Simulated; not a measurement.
# The vacancy V_I in CaI2 (P-3m1) at charge 0, part 2 of 3

Wanted: the geometry of V_I at charge 0 in CaI2 (P-3m1), and the states that it brings. We take a cell of 54 host atoms with 1 I taken out.

Plane-wave PAW DFT, PBEsol and PBEsol with spin-orbit coupling; relaxation and single points of a defect supercell.

So far: Starting point; Relaxing the atoms, PBEsol.

### Step 3. Single point on the relaxed structure

Level of this step: plane-wave PAW DFT, PBEsol; single point of a supercell; PAW set soft_1.

The energy is taken again at one point at (¼, ¼, ¼), on the same structure. This run also reports how far each state near the gap is spread, and the spin density at the nuclei.

The sampling is now one point at (¼, ¼, ¼).

File q0_M1.semi/input.yaml:

```yaml
crystal:
  checkpoint: "../q0_M1.relax.run"
  host: checkpoint
basis:
  ecutwfc: 420
  xc_grid: 2
hamiltonian:
  xc: pbesol
  pseudopotentials: { kind: paw, paw: { folder: soft_1 }, xc_functional: pbe }
kpoints:
  mp_grid: { grid: [1, 1, 1], shift: [0.25, 0.25, 0.25] }
magnetization:
  spin_polarized: true
  initial_magnetization: 1
  spin_locking: { lock_magnetization: hard }
scf:
  occupations: { method: fixed }
  max_iter: 60
output:
  forces: true
  charged_corrections:
    epsilon: [3.92, 3.92, 3.49]
    static_epsilon: [6.75, 6.75, 4.08]
    defect_position: [0.555556, 0.444444, 0.37644]
  eigenvalues: true
  eigenstates: { localisation: true }
  populations: true
  efg: {}
  write_density: true
  write_potential: true
  volumetric_format: npy
checkpoint:
  read: "../q0_M1.relax.run"
  write: "../q0_M1.semi.run"
  compress: false
  write_wavefunctions: false
  write_every: 100000
```

Command:

```bash
> dft run input.yaml --threads 5 --pin off --max-ram 65945MiB --backend cuda --events-out ev --progress --plain --runs-dir out
```

Numbers of over 12 decimals in the logs are rounded to 6 here.

The log of the run:

```text
[...]
crystal.checkpoint: the structure is that of <dir>, a `relax` run, at its step 4: its result, under pbesol at a charge of 0 e; 53 atoms read, 0 with a starting moment; crystal.structure_sha256 for this input is
I: output.efg is read without spin–orbit coupling, which moves field gradients at and beside such atoms by some per cent and up to a factor of two; PAW files take it under magnetization.noncollinear and magnetization.spin_orbit
[...]
GPU FFT provider: cuFFT
GPU libraries: cuBLAS 13.8.2, cuFFT 12.4.0, cuSOLVER 12.3.4
Crystal: 53 atoms, lattice volume = 2182.153 Å³
Basis set: ecut = 420 eV, 42707 PW (Γ), exchange–correlation on 180×180×192 points (8 copies of the dense FFT grid, shifted against one another)
Bands: 466, of which v1, the nominal top of the filled ones, is band 388 counted from 1 (387 counted from 0)
Symmetry: 1 space group operations
[...]
k-points: 1
[...]
Starting moments: Σ|m| = 1 μB on 53 of 53 sites; this step starts from the density that it was given
[...]
GPU buffer pool allocated for 777600 grid points (all kernels)
[...]
SCF iter   7: F=-292505.523261 eV  HF=-292505.523261 eV  |F-HF|=5.13e-8  |Δ(HF+E_count)|=   5.94e-7  Δρ=4.28e-7 (↑4.28e-7 ↓4.05e-7)  dr2=3.98e-8  dr2_m=1.26e-10  M=1.000 μB ∫|m|=1.018 μB  ethr=1.29e-11  ⟨swp⟩=30.0  Hψ=9724  notcnv=0
SCF 1 converged in 7 iterations: F = -292505.523261 eV  dr2 = 3.98e-8
[...]
SCF converged after 7 iterations
Stability checked in part: among states of this total moment the steps that led to this state did not find it unstable. No probe was made; neither looks for a lower state of another moment (fixed_total_moment; see scf.lower_state_search)
Magnetization: 1.0000 μB (388.0000 up, 387.0000 down)
Absolute magnetization: 1.0181 μB (∫|ρ↑−ρ↓|, with the PAW one-centre terms)
[...]
Per-site moments (μB) at R_I (Å): [(0.000126484, 1.279505), (2.5816007013027984e-5, 1.279505), (0.00203381, 1.279006), [... 50 left out ...]
Free energy (F): -292505.523261 eV
[...]
Internal energy: -292505.523261 eV  (E = F + TS)
E sigma→0 (E₀):  -292505.523261 eV
Fermi energy:    6.489609 (↑ 6.489609, ↓ 3.687344) eV
[...]
--- Forces (eV/Å), atoms counted from 1 ---
  atom   1  Ca     0.00456904    -0.00489356    -0.00523519
  atom   2  I     -0.00126021     0.00043813     0.03045500
  atom   3  I     -0.01742764     0.00378409    -0.00768876
  [... 5 atoms left out ...]
  atom   9  I      0.00009604    -0.01299284    -0.01959016
  [... 11 atoms left out ...]
  atom  21  I      0.01110863     0.00395418    -0.02311810
  [... 5 atoms left out ...]
  atom  27  Ca     0.03337069     0.01078538    -0.03963001
  atom  28  I     -0.01848744     0.00668999     0.02670867
  [... 3 atoms left out ...]
  atom  32  I      0.01114428     0.00465710    -0.02145718
  [... 11 atoms left out ...]
  atom  44  I      0.00401829    -0.01019682    -0.02363605
  atom  45  Ca    -0.03063348     0.01251776    -0.01642829
  [... 4 atoms left out ...]
  atom  50  I     -0.01025755     0.01150499    -0.00733472
  atom  51  Ca     0.00539708    -0.03991775    -0.03744587
  [... 2 atoms left out ...]
  max |Σ_I F_I| component: 8.81e-5 eV/Å
--- PAW observables at the nuclei: V_zz in 10²¹ V/m², potentials from the cell's mean, atoms counted from 1 ---
  [... 4 lines on atoms farther from the defect left out ...]
  atom   3  I  V_zz =    +3.051209   η = 0.7946   by run symmetry: allowed
            electrostatic potential = -8886.253444 V   contact ρ = 1713241.422757 e/Å³   contact ρ_s (e/Å³): all electrons +0.111938, valence +0.111590
  [... 10 lines on atoms farther from the defect left out ...]
  atom   9  I  V_zz =    -3.128412   η = 0.9795   by run symmetry: allowed
[...]
atom  21  I  V_zz =    -3.172398   η = 0.9625   by run symmetry: allowed
[...]
atom  27  Ca V_zz =    +1.266994   η = 0.1029   by run symmetry: allowed
[...]
atom  28  I  V_zz =    -0.863802   η = 0.3841   by run symmetry: allowed
[...]
atom  32  I  V_zz =    -3.100149   η = 0.9413   by run symmetry: allowed
[...]
atom  44  I  V_zz =    -3.120568   η = 0.9560   by run symmetry: allowed
[...]
atom  45  Ca V_zz =    +1.284080   η = 0.1871   by run symmetry: allowed
[...]
atom  50  I  V_zz =    +2.997967   η = 0.7925   by run symmetry: allowed
[...]
atom  51  Ca V_zz =    +1.266966   η = 0.1022   by run symmetry: allowed
[...]
--- Band table (eV) ---
[...]
--- Löwdin populations: 53 sites ---
  site symbol       q [e]    m [muB]
     0     Ca      8.4809     0.0000
     1      I     17.5978     0.0000
     2      I     17.6054     0.0042
  [... 5 atoms left out ...]
     8      I     17.6039     0.0034
  [... 11 atoms left out ...]
    20      I     17.6045     0.0036
  [... 5 atoms left out ...]
    26     Ca      8.5583     0.1344
    27      I     17.5992     0.0167
  [... 3 atoms left out ...]
    31      I     17.6039     0.0034
  [... 11 atoms left out ...]
    43      I     17.6041     0.0036
    44     Ca      8.5644     0.1394
  [... 4 atoms left out ...]
    49      I     17.6052     0.0042
    50     Ca      8.5586     0.1346
  [... 2 atoms left out ...]
  spilling = 0.007907 (of n_electrons = 775.000000)
```

Wall time 15 s (1 × NVIDIA H100 80GB HBM3 with 5 threads of AMD EPYC 7R13 (Zen 3), shared host); peak memory 2.1 GiB; 52 s of CPU time.

Reading the cycles: dr2 is the Hartree energy of the density residual (eV), the measure of convergence; HF is the Harris–Foulkes estimate of the energy, which meets the free energy F at convergence.

Under PBEsol at one point at (¼, ¼, ¼) the largest force component on this structure is 0.06 eV/Å.

From eigenstates.tsv, first k-point; energies on the run's zero. The participation number counts the atoms that a state is spread over, of 53; bands count from 0.

```csv
spin,band,energy (eV),occupation,participation,largest share on,share
down,381,3.406,1.00,36.0,I6,0.05
down,382,3.483,1.00,32.1,I17,0.05
down,383,3.541,1.00,30.2,I29,0.07
down,384,3.557,1.00,35.9,I50,0.04
down,385,3.608,1.00,34.6,I34,0.05
down,386,3.687,1.00,37.2,I38,0.04
down,387,7.519,0.00,13.9,Ca27,0.15
down,388,7.544,0.00,32.0,Ca48,0.05
down,389,7.554,0.00,31.4,Ca51,0.06
down,390,7.604,0.00,24.4,Ca51,0.07
down,391,7.624,0.00,27.4,Ca27,0.07
up,382,3.480,1.00,31.5,I17,0.05
up,383,3.539,1.00,29.5,I29,0.07
up,384,3.555,1.00,35.8,I50,0.04
up,385,3.606,1.00,34.2,I34,0.05
up,386,3.685,1.00,37.0,I38,0.04
up,387,6.490,1.00,4.8,Ca27,0.26
up,388,7.513,0.00,32.8,Ca51,0.06
up,389,7.543,0.00,33.2,Ca25,0.05
up,390,7.568,0.00,34.9,Ca19,0.05
up,391,7.596,0.00,32.9,Ca45,0.05
up,392,7.803,0.00,15.7,Ca4,0.14
```

Under PBEsol at one point at (¼, ¼, ¼), the highest filled state is spin up, spread over 5 of 53 atoms, and the lowest empty one, 1.02 eV above it, is spin up, spread over 33 of 53 atoms.

Löwdin populations of the atoms near the centre, and their excess over far atoms of the same element, which can also hold differences between inequivalent host sites (the log counts sites from 0):

```csv
atom,distance from the centre (Å),electrons,excess
Ca27,3.04,8.558,0.078
Ca51,3.05,8.559,0.078
Ca45,3.05,8.564,0.084
I3,4.37,17.605,0.008
I9,4.37,17.604,0.007
I21,4.37,17.604,0.007
I44,4.37,17.604,0.007
I50,4.38,17.605,0.008
```

The largest moments in the atoms' spheres: Ca45 0.07, Ca27 0.07, Ca51 0.07, I46 0.01, I23 0.01, I28 0.01 μB.

Contact couplings A = (2/3) μ0 ge μB gN μN ρs / (2S h), for each element's most abundant magnetic isotope:

```csv
atom,isotope,distance from the centre (Å),contact spin density (e/Å³),A (MHz)
I46,127I,4.41,0.419,55.9
I23,127I,4.41,0.418,55.8
I28,127I,4.40,0.403,53.8
Ca45,43Ca,3.05,0.872,-38.9
Ca27,43Ca,3.04,0.838,-37.4
Ca51,43Ca,3.05,0.837,-37.3
I32,127I,4.38,0.161,21.5
I9,127I,4.37,0.155,20.7
I44,127I,4.37,0.155,20.7
I21,127I,4.37,0.155,20.7
```

Spin density in the ab plane at fractional z = 0.376, through the centre, with atoms of I within 0.45 Å of it.

Ten even steps from '0' (-0.01 × 1e-2 e/Å³) to '9' (1.80 × 1e-2 e/Å³), each cell a mean:
```
0000000000000000000000000000000000000
0000000000000000000000000000000000000
0000000000000000000000000000000000000
0000000000000000000000000000000000000
0000000000000000000000000000000000000
0000000000000000000000000000000000000
0000000000000000000000000000000000000
0000000000000000000000000000000000000
0000000000000000000001111110000000000
0000000000000000001123343321100000000
0000000000000000012356665432100000000
0000000000000001234678876532100000000
0000000000000012357899986431000000000
0000000000000013578999875321000000000
0000000000000124678888753200000000000
0000000000000124566665421000000000000
0000000000000123344432100000000000000
0000000000000011222110000000000000000
0000000000000000000000000000000000000
0000000000000000000000000000000000000
0000000000000000000000000000000000000
0000000000000000000000000000000000000
0000000000000000000000000000000000000
0000000000000000000000000000000000000
```
Columns run along a (13.3 Å), rows up along b (13.3 Å). Atoms in or near the plane, at fractional coordinates: I at (0.23, 0.12), I at (0.23, 0.45), I at (0.22, 0.78), I at (0.56, 0.12), I at (0.56, 0.77), I at (0.89, 0.11), I at (0.89, 0.45), I at (0.89, 0.77).

Valence density in the ab plane at fractional z = 0.376, through the centre, with atoms of I within 0.45 Å of it. It is the smooth field of the valence electrons, not physical close to the nuclei.

Ten steps, logarithmic in the rise over the least value, from '0' (0 e/Å³) to '9' (13 e/Å³), each cell a mean:
```
0000011000000000011000000000011100000
0000000000110000000000000000000000000
1000000112221100000012222100000012222
1000002345532100001245542100001235543
1000124799742100013689853100013589853
1001237998531000136999732100135899742
0001246764210001235775321001235776421
0001223321100001223332100001123332100
0000111100000000111110000000011110000
0000000000110000000000000000000000011
1000000112222100000000000000000012222
1000001346532100000000000000001245543
1000124799742100000000000000013689853
1000236999631000000000000000135899742
0001235764310000000000000001234675321
0001223321100000000000000001123322100
0000111100000000000000000000011100000
0000000000111000000000111000000000011
1000000112222100000112222100000012222
2100002356542100001346543100001235543
1000124799742100124799853100013589863
1001236998531000136999632000124899742
0001235664210001235664310000234676321
0001123321100001123321100000123332100
```
Columns run along a (13.3 Å), rows up along b (13.3 Å). Atoms in or near the plane, at fractional coordinates: I at (0.23, 0.12), I at (0.23, 0.45), I at (0.22, 0.78), I at (0.56, 0.12), I at (0.56, 0.77), I at (0.89, 0.11), I at (0.89, 0.45), I at (0.89, 0.77).

Electrostatic potential energy in the ab plane at fractional z = 0.376, through the centre, with atoms of I within 0.45 Å of it. With pseudopotentials it is smooth inside the atoms' cores, unlike the true potential.

Ten even steps from '0' (-32 eV) to '9' (10 eV), each cell a mean:
```
9999999999999999999999999999999999999
9999999999999999999999999999999999999
9999999998889999999998889999999998888
9999998631158999999742147999999852137
9999983144038999995124117999997124206
9999840573179999960385058999971176138
9999830013799999850012689999861011589
9999876689999999986578999999986568999
9999999999999999999999999999999999999
9999999999999999999999999999999999999
9999999998889999999999999999999998888
9999999631148999999999999999999741126
9999984145028999999999999999996135206
9999850473069999999999999999971275148
9999840013799999999999999999861002689
9999986689999999999999999999987678999
9999999999999999999999999999999999999
9999999999999999999999999999999999999
9999999998788999999998788999999998888
8999998620037999999631027999999842016
9999983155028999984146117999997125305
9999850473169999960373169999972176138
9999850013799999851013799999971001589
9999987789999999987789999999987678999
```
Columns run along a (13.3 Å; values clipped at the 3rd and 97th percentile), rows up along b (13.3 Å). Atoms in or near the plane, at fractional coordinates: I at (0.23, 0.12), I at (0.23, 0.45), I at (0.22, 0.78), I at (0.56, 0.12), I at (0.56, 0.77), I at (0.89, 0.11), I at (0.89, 0.45), I at (0.89, 0.77).

(Continued in part 3 of 3.)

[Logs are printed without paths, hosts, clocks, repeated set-up lines and the standing remarks that a program may print on its own settings, such as how far it seeks lower states.]

[Hosts, paths, dates, database ids (printed as entryN), source tags and the programs' standing remarks are cut or masked in the printed files.]

[A defect's name tells the site on which it was built; relaxed atoms can leave that site.]

[For some hosts the program warned that the k-mesh of the response run may be too coarse for force constants and the static dielectric constant; such warnings are not shown here.]
